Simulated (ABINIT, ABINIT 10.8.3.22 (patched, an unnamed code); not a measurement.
**Quasiparticle gap of CsBH4 (F-43m) in ABINIT**

Wanted: ground state, empty states, screening and self-energy for CsBH4 (F-43m).

Main program and level: ABINIT 10.8.3.22 (patched build); LDA and many-body steps on it, plane waves.

Report form: the programs' logs are mostly left out.

## 1. The structure

The structure is cubic, space group F-43m (No. 216). Conventional cell: a = 7.332 Å, b = 7.332 Å, c = 7.332 Å, α = 90.00°, β = 90.00°, γ = 90.00°. Nearest to Cs lie 12 H at 3.12 Å and 6 B at 3.67 Å. Nearest to B lie 4 H at 1.23 Å and 6 Cs at 3.67 Å. Nearest to H lie 1 B at 1.23 Å and 3 H at 2.00 Å and 3 Cs at 3.12 Å. Farther neighbours are not listed.

The cell and positions are those that the Materials Project relaxed with its own functionals (PBE, PBE+U or r2SCAN), kept fixed. Spin-orbit coupling is left out unless a step names it.

## 2. Ground state

This step: ABINIT 10.8.3.22 (patched build); DFT, LDA, plane waves, norm-conserving pseudopotentials.

The ground-state density comes first.

Input file run.abi:

```
acell 3*1.0 Angstrom
rprim 
  0.000000000000 3.665985860000 3.665985860000
  3.665985860000 0.000000000000 3.665985860000
  3.665985860000 3.665985860000 0.000000000000
ntypat 3
znucl 55 5 1
natom 6
typat 1 2 3 3 3 3
xred 
  0.000000000000 0.000000000000 0.000000000000
  0.500000000000 0.500000000000 0.500000000000
  0.596621622500 0.596621622500 0.596621622500
  0.210135132500 0.596621622500 0.596621622500
  0.596621622500 0.596621622500 0.210135132500
  0.596621622500 0.210135132500 0.596621622500
pp_dirpath "pseudos"
pseudos "Cs.upf, B.upf, H.upf"
ecut 34
ngkpt 6 6 6
nshiftk 1
shiftk 0 0 0
kptopt 1
chksymbreak 0
nband 15
occopt 1
tolvrs 1e-10
nstep 60
prtwf 0
optforces 0
optstress 0
indata_prefix "in"
outdata_prefix "out"
tmpdata_prefix "tmp"
```

Command:

```
$ abinit run.abi > log
```

Elapsed: 59 s, on 1 MPI rank of Arm Neoverse V2, shared host; peak memory 0.11 GiB.

Numbers from this step:

```
total energy               : -782.9931 eV
gap                        : 5.297 eV
k of the valence top       : 0.5, 0.5, 0
k of the conduction bottom : 0.5, 0.5, 0
least direct gap           : 5.297 eV
```

The gap is direct, at (0.500, 0.500, 0.000).

## 3. Bands along the symmetry lines

The cheap functional maps the bands first; the places of the edges decide which points the dearer methods must see.

Input file run.abi:

```
acell 3*1.0 Angstrom
rprim 
  0.000000000000 3.665985860000 3.665985860000
  3.665985860000 0.000000000000 3.665985860000
  3.665985860000 3.665985860000 0.000000000000
ntypat 3
znucl 55 5 1
natom 6
typat 1 2 3 3 3 3
xred 
  0.000000000000 0.000000000000 0.000000000000
  0.500000000000 0.500000000000 0.500000000000
  0.596621622500 0.596621622500 0.596621622500
  0.210135132500 0.596621622500 0.596621622500
  0.596621622500 0.596621622500 0.210135132500
  0.596621622500 0.210135132500 0.596621622500
pp_dirpath "pseudos"
pseudos "Cs.upf, B.upf, H.upf"
ecut 34
iscf -2
irdden 1
kptopt 0
nkpt 50
kpt 
  0.00000000 0.00000000 0.00000000
  -0.06250000 -0.06250000 0.00000000
  -0.12500000 -0.12500000 0.00000000
  -0.18750000 -0.18750000 0.00000000
  -0.25000000 -0.25000000 0.00000000
  -0.31250000 -0.31250000 0.00000000
  -0.37500000 -0.37500000 0.00000000
  -0.43750000 -0.43750000 0.00000000
  -0.50000000 -0.50000000 0.00000000
  -0.48437500 -0.48437500 0.03125000
  -0.46875000 -0.46875000 0.06250000
  -0.45312500 -0.45312500 0.09375000
  -0.43750000 -0.43750000 0.12500000
  -0.42187500 -0.42187500 0.15625000
  -0.40625000 -0.40625000 0.18750000
  -0.39062500 -0.39062500 0.21875000
  -0.37500000 -0.37500000 0.25000000
  -0.37500000 0.00000000 0.37500000
  -0.32812500 0.00000000 0.32812500
  -0.28125000 0.00000000 0.28125000
  -0.23437500 0.00000000 0.23437500
  -0.18750000 0.00000000 0.18750000
  -0.14062500 0.00000000 0.14062500
  -0.09375000 0.00000000 0.09375000
  -0.04687500 0.00000000 0.04687500
  0.00000000 0.00000000 0.00000000
  0.00000000 0.00000000 0.06250000
  0.00000000 0.00000000 0.12500000
  0.00000000 0.00000000 0.18750000
  0.00000000 0.00000000 0.25000000
  0.00000000 0.00000000 0.31250000
  0.00000000 0.00000000 0.37500000
  0.00000000 0.00000000 0.43750000
  -0.00000000 0.00000000 0.50000000
  -0.06250000 -0.03125000 0.46875000
  -0.12500000 -0.06250000 0.43750000
  -0.18750000 -0.09375000 0.40625000
  -0.25000000 -0.12500000 0.37500000
  -0.31250000 -0.15625000 0.34375000
  -0.37500000 -0.18750000 0.31250000
  -0.43750000 -0.21875000 0.28125000
  -0.50000000 -0.25000000 0.25000000
  -0.50000000 -0.28125000 0.21875000
  -0.50000000 -0.31250000 0.18750000
  -0.50000000 -0.34375000 0.15625000
  -0.50000000 -0.37500000 0.12500000
  -0.50000000 -0.40625000 0.09375000
  -0.50000000 -0.43750000 0.06250000
  -0.50000000 -0.46875000 0.03125000
  -0.50000000 -0.50000000 0.00000000
istwfk *1
nband 15
nbdbuf 2
tolwfr 1e-08
nstep 40
prtwf 0
prtvol 0
indata_prefix "in"
outdata_prefix "out"
tmpdata_prefix "tmp"
```

Command:

```
$ abinit run.abi > log
```

Wall time 96 s (1 MPI rank); peak memory 0.14 GiB.

This step gave:

```yaml
gap: 5.297 eV
k_of_the_valence_top: -0.5, -0.4375, 0.0625
k_of_the_conduction_bottom: -0.5, -0.5, 0
least_direct_gap: 5.297 eV
```

The gap is 5.297 eV, as in the run before at this level.

Electronic bands along the path, in eV, zero at the top of the highest filled band; v1 is the highest filled band, c1 the lowest empty one:

```
    point     v4     v3     v2     v1    c1    c2    c3    c4
        Γ  -5.33  -0.03  -0.03  -0.03  5.68  6.69  6.69  6.69
  halfway  -4.72  -0.51  -0.03  -0.03  5.72  6.61  8.01  8.01
        X  -5.21  -0.29   0.00   0.00  5.30  7.90  8.90  9.00
  halfway  -5.00  -0.31  -0.06  -0.04  5.47  8.06  8.43  9.12
        U  -4.72  -0.41  -0.13  -0.13  5.96  7.65  8.62  8.95
jump to K  -4.72  -0.41  -0.13  -0.13  5.96  7.65  8.62  8.95
  halfway  -4.53  -0.56  -0.24  -0.06  6.37  6.82  7.23  8.11
        Γ  -5.33  -0.03  -0.03  -0.03  5.68  6.69  6.69  6.69
  halfway  -4.61  -0.44  -0.16  -0.16  6.38  6.71  7.25  7.25
        L  -4.24  -0.82  -0.28  -0.28  6.93  7.32  8.57  8.57
  halfway  -4.46  -0.62  -0.25  -0.16  6.68  7.02  8.64  8.78
        W  -4.67  -0.35  -0.33   0.00  6.43  6.80  8.68  8.87
  halfway  -4.88  -0.31  -0.18   0.00  5.64  7.96  8.21  9.25
        X  -5.21  -0.29   0.00   0.00  5.30  7.90  8.90  9.00
```

## 4. Empty states on the mesh, 2×2×2 mesh, 184 bands

The sums over transitions need many empty states on a uniform mesh; this step solves for them.

Input file run.abi:

```
acell 3*1.0 Angstrom
rprim 
  0.000000000000 3.665985860000 3.665985860000
  3.665985860000 0.000000000000 3.665985860000
  3.665985860000 3.665985860000 0.000000000000
ntypat 3
znucl 55 5 1
natom 6
typat 1 2 3 3 3 3
xred 
  0.000000000000 0.000000000000 0.000000000000
  0.500000000000 0.500000000000 0.500000000000
  0.596621622500 0.596621622500 0.596621622500
  0.210135132500 0.596621622500 0.596621622500
  0.596621622500 0.596621622500 0.210135132500
  0.596621622500 0.210135132500 0.596621622500
pp_dirpath "pseudos"
pseudos "Cs.upf, B.upf, H.upf"
ecut 34
ngkpt 2 2 2
nshiftk 1
shiftk 0 0 0
kptopt 1
chksymbreak 0
iscf -2
irdden 1
istwfk *1
nband 184
nbdbuf 16
tolwfr 1e-09
nstep 60
prtvol 0
indata_prefix "in"
outdata_prefix "out"
tmpdata_prefix "tmp"
```

Command:

```
$ abinit run.abi > log
```

Elapsed: 2 min, on 1 MPI rank; peak memory 0.15 GiB.

Numbers from this step:

```
gap                                                           : 5.297 eV
k of the valence top                                          : 0.5, 0.5, 0
k of the conduction bottom                                    : 0.5, 0.5, 0
least direct gap                                              : 5.297 eV
k points computed                                             : 3
lowest point of the top converged band, above the valence top : 72.7306 eV
```

On this mesh the gap is 5.297 eV.

## 5. Screening, 2×2×2 mesh, 168 bands, screening to 176.9 eV

The RPA dielectric matrix is built and inverted for each q.

This step: RPA screening on LDA, plane waves, norm-conserving pseudopotentials.

run.abi: that of step 4 with these lines changed.

```diff
@@ -24,10 +24,11 @@
 chksymbreak 0
-iscf -2
-irdden 1
 istwfk *1
-nband 184
-nbdbuf 16
-tolwfr 1e-09
-nstep 60
-prtvol 0
+occopt 1
+irdwfk 1
+optdriver 3
+nband 168
+ecuteps 6.5
+inclvkb 2
+awtr 1
+symchi 1
 indata_prefix "in"
```

Command:

```
$ abinit run.abi > log
```

It took 29 s on 1 MPI rank; peak memory 0.68 GiB.

This step gave:

```
ε∞ with local fields, on this mesh, along the program's q direction : 2.350
the same without local fields                                       : 2.744
plasma frequency                                                    : 14.96 eV
plane waves in the screening matrix                                 : 531
```

Local fields lower ε∞ by 14 %. On a Γ-centred mesh this coarse the value itself is usually too large, while a short band sum pulls it down.

## 6. Self-energy, 2×2×2 mesh, 168 bands, screening to 176.9 eV

The self-energy is evaluated for the states that the input lists, and the levels follow from it, in one-shot runs by the linearised quasiparticle equation.

This step: G0W0 on LDA, plane waves, norm-conserving pseudopotentials.

run.abi: that of step 5 with these lines changed.

```diff
@@ -27,8 +27,17 @@
 irdwfk 1
-optdriver 3
+optdriver 4
 nband 168
+gwcalctyp 0
+ecutsigx 34
+symsigma 1
+nkptgw 2
+kptgw 
+  0.5000000000 0.5000000000 0.0000000000
+  0.0000000000 0.0000000000 0.0000000000
+bdgw 
+  7 10
+  6 12
 ecuteps 6.5
-inclvkb 2
-awtr 1
-symchi 1
+irdscr 1
+ppmodel 1
 indata_prefix "in"
```

Command:

```
$ abinit run.abi > log
```

Wall time 70 s (1 MPI rank); peak memory 0.67 GiB.

This step gave:

```yaml
g0w0_gap_on_the_points_computed: 8.145 eV
starting_gap_on_the_mesh: 5.297 eV
k_of_the_valence_top: 0.5, 0.5, 0
k_of_the_conduction_bottom: 0.5, 0.5, 0
z_at_the_valence_top: 0.807
z_at_the_conduction_bottom: 0.868
least_direct_g0w0_gap_on_the_computed_points: 8.145 eV
```

The gap on the mesh goes from 5.30 eV to 8.14 eV, a correction of +2.85 eV.

Limits: finite bands, cutoff and mesh; no spin-orbit coupling; coarse k mesh. v1 is the top filled band, c1 the lowest empty one. The levels before and after the correction (eV, zero at the valence-band top of each column):

```csv
,conduction bottom,valence top
Kohn-Sham,5.30,0.00
G0W0,8.14,0.00
```

```
                       level  energy (eV)
Kohn-Sham  (0.5 0.5 0) v2-v1        0.000
Kohn-Sham     (0.5 0.5 0) c1        5.297
Kohn-Sham     (0.5 0.5 0) c2        7.897
     G0W0  (0.5 0.5 0) v2-v1        0.000
     G0W0     (0.5 0.5 0) c1        8.145
     G0W0     (0.5 0.5 0) c2       10.962
```

## 7. Where the time went

Times are wall times on 1 MPI rank of Arm Neoverse V2, shared host, good to a factor of about two.

| step | time | share | memory (GiB) |
| --- | --- | --- | --- |
| ground state | 59 s | 16 % | 0.11 |
| bands along the symmetry lines | 96 s | 26 % | 0.14 |
| empty states on the mesh | 2 min | 32 % | 0.15 |
| screening | 29 s | 8 % | 0.68 |
| self-energy | 70 s | 19 % | 0.67 |

## 8. Results

```yaml
lda_gap: 5.30 eV, direct
g0w0_gap_on_the_mesh: 8.14 eV
gw_settings: 2×2×2 mesh, 168 bands, screening to 176.9 eV, Godby-Needs plasmon pole
known_limits: not at the basis limit; no spin-orbit coupling; coarse k mesh
```

**Reading.** G0W0 moves the gap on the mesh from 5.30 eV to 8.14 eV (+2.85 eV), with Z of 0.81 and 0.87 at the edges. Local fields lower the RPA ε∞ on this mesh from 2.74 to 2.35; a Γ-centred mesh this coarse tends to raise both, most where the direct gap is narrow, while a short band sum lowers them. Only 2 of the mesh's irreducible points were corrected, so a valley elsewhere could overtake. Bands and cutoff are finite, so the gap is not at the basis limit. The miss can reach some tenths of an eV and take either sign; the mesh is an error of its own. In the G0W0 run levels were corrected at 2 k points alone, so a gap called «on the mesh» is the least over those, and an edge elsewhere would be missed. The 2×2×2 mesh is coarse for this cell, which bears on the long-range parts of exchange and screening. The many-body steps are scalar-relativistic: spin-orbit coupling is not in them.

[Paths, hosts, dates, memory and timing lines, banners, echoed tables and standing remarks are left out of the program output.]

[Logs are printed without paths, hosts, clocks, repeated set-up lines and the standing remarks that a program may print on its own settings, such as how far it seeks lower states.]

[Runs of the session that timed out or met a known fault of the program may be left out.]

[Hosts, paths, dates, database ids (printed as entryN), source tags and the programs' standing remarks are cut or masked in the printed files.]

[G0W0 gaps are taken among the corrected bands and points alone; a level outside them can change the order at an edge.]

[Where the unnamed code stands beside ABINIT at settings called matched, ABINIT's density can come from a denser mesh and the files from another edition; pairs whose starting gaps differed by over 0.03 eV were left out, so agreement reads better than it is.]
